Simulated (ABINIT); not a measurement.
## AlN (scaled on purpose to 0.92 of the tabulated volume): shift of the fundamental gap against temperature, fitted and tested on a withheld row

System: AlN (scaled on purpose to 0.92 of the tabulated volume), 1 Al and 1 N in the cell, space group Fm-3m. Cell as run: a = 2.798, b = 2.798, c = 2.798 Å, angles 60.0, 60.0, 60.0°, 2 atoms.

Method: DFT LDA, scalar-relativistic, plane waves, PseudoDojo norm-conserving pseudopotentials (ABINIT 10.8.3). Settings shared by all rows: cutoff 42 Ha, 24×24×24 k-mesh, fixed occupations, 4×4×4 q-mesh, fine mesh 24×24×24, 14 bands, sternheimer 1, zcut 0.01 eV, froehlich correction on. The Fröhlich pole makes the plain sum converge as a + b/N at large N. The last two meshes, N = 16 and 24, extrapolate to a = -340 meV, against -360 meV with the analytic term on the densest mesh; coarser meshes do not yet follow the law. Without the analytic Fröhlich term at the zone centre the densest mesh gives -276 meV against -360 meV with it. The difference is the size of the analytic term on this mesh.

Non-adiabatic Allen-Heine-Cardona theory, fixed cell.

Computed values, one withheld:

| temperature (K) | shift of the fundamental gap (meV) |
| --- | --- |
| 0 | -360 |
| 100 | -362 |
| 200 | ? |
| 300 | -386 |
| 400 | -411 |
| 500 | -441 |
| 600 | -475 |
| 700 | -511 |
| 800 | -549 |

**Question.** What shift of the fundamental gap should the row at temperature = 200 K hold? Fit a suitable law to the other rows.

**Law.** In a one-oscillator model the gap shift follows the Bose–Einstein number n = 1/(exp(Θ/T) − 1). A scan over Θ on the fitted rows gives the least misfit at Θ = 820 K, and the rest is a straight line in n. In symbols, ΔE = c0 + c1 n, with shift of the fundamental gap in meV.

**Fit.** Least squares on 8 rows: the means are 0.226138 for n and -436.875 for the value; the sums about the means are Sxx = 0.307404 and Sxy = -102.691. So c1 = Sxy/Sxx = -334.06 and c0 = -436.875 − c1 × 0.226138 = -361.33.

| temperature (K) | n | computed | fit | computed − fit |
| --- | --- | --- | --- | --- |
| 0 | 0 | -360 | -361.3 | 1.3 |
| 100 | 2.747e-4 | -362 | -361.4 | -0.6 |
| 300 | 0.069521 | -386 | -384.6 | -1.4 |
| 400 | 0.14776 | -411 | -410.7 | -0.3 |
| 500 | 0.24066 | -441 | -441.7 | 0.7 |
| 600 | 0.3422 | -475 | -475.6 | 0.6 |
| 700 | 0.44912 | -511 | -511.4 | 0.4 |
| 800 | 0.55957 | -549 | -548.3 | -0.7 |

An adiabatic single oscillator would have c0 = c1/2 = -167 meV; the fit has c0 = -361 meV. The two need not agree: several modes take part, and in a polar crystal a non-adiabatic part adds to the shift at all temperatures.

**Prediction.** At temperature = 200 K, n = 0.016852, so the law predicts -367.0 meV. The computed value is -370 meV, 3.0 below the prediction (0.8 % of it). The row lies between fitted rows, so this is an interpolation. The miss is 3.5 times the rms residual of the fit, 0.9.

Wall times in the study that this comes from, which may hold more runs than are used here (ABINIT, LDA, AlN, 2 atoms, cutoff 42 Ha, q-mesh 4×4×4), all on 4 MPI ranks of Arm Neoverse V2, shared host:

| run | k-mesh | dense mesh | wall time |
| --- | --- | --- | --- |
| phonons and first-order potentials by linear response | 8×8×8 | – | 4.7 min |
| electron-phonon self-energy | 24×24×24 | 24×24×24 | 65 s |

Each time is that of one step. Some steps read the files of earlier runs, which need not all be listed here.

[Hosts, paths, dates, database ids (printed as entryN), source tags and the programs' standing remarks are cut or masked in the printed files.]
